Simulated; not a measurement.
Computed results, one entry a study.

```xyz
2
Lattice="0.000 2.912 2.912 2.912 0.000 2.912 2.912 2.912 0.000" Properties=species:S:1:pos:R:3 pbc="T T T" subject="ThP (Fm-3m): from the cell to its phonons" method="DFT PBEsol, scalar-relativistic, plane waves, PAW" program="unnamed code" settings_of_one_run="cutoff 420 eV, 12×12×12 k-mesh, 4×4×4 q-mesh, Methfessel-Paxton occupations, smearing width 0.2 eV" cost="4 runs, 85 s in all on 4 threads of AMD EPYC 9R45, shared host (the runs of this entry)" notes="The volume was held at that of the database entry and not relaxed, so the modes belong to a cell under -1.42 GPa at this level. With no gap, or one that is small against the smearing, the frequencies hang on the k mesh and the smearing, most of all near Kohn anomalies. The phonon runs are without spin polarisation, although the cell has an odd electron count. Spin-orbit coupling is left out, which can matter for the heavy elements here. These are harmonic frequencies at zero temperature: anharmonic shifts, linewidths and thermal expansion are left out." space_group_within_0p01_a="Fm-3m" volume_per_atom="24.7 Å³" electronic_character="no gap on this mesh" highest_optical_mode_at_the_zone_centre_no_lo_to_term="283 cm⁻¹" lowest_optical_zone_centre_mode="283 cm⁻¹" lowest_mode_on_the_q_mesh_acoustic_modes_at_gamma_apart="50.9 cm⁻¹" highest_frequency_on_the_path_or_at_a_solved_wavevector="295 cm⁻¹" zero_point_energy_per_atom="33.6 meV" heat_capacity_at_300_k="23.1 J/(mol atoms K)" vibrational_entropy_at_300_k="33.7 J/(mol atoms K)" debye_temperature_second_moment="379 K" imaginary_modes_on_the_4x4x4_q_mesh="none"
Th    2.912    2.912    2.912
P     0.000    0.000    0.000
```

[Logs are printed without paths, hosts, clocks, repeated set-up lines and the standing remarks that a program may print on its own settings, such as how far it seeks lower states.]

[Hosts, paths, dates, database ids (printed as entryN), source tags and the programs' standing remarks are cut or masked in the printed files.]
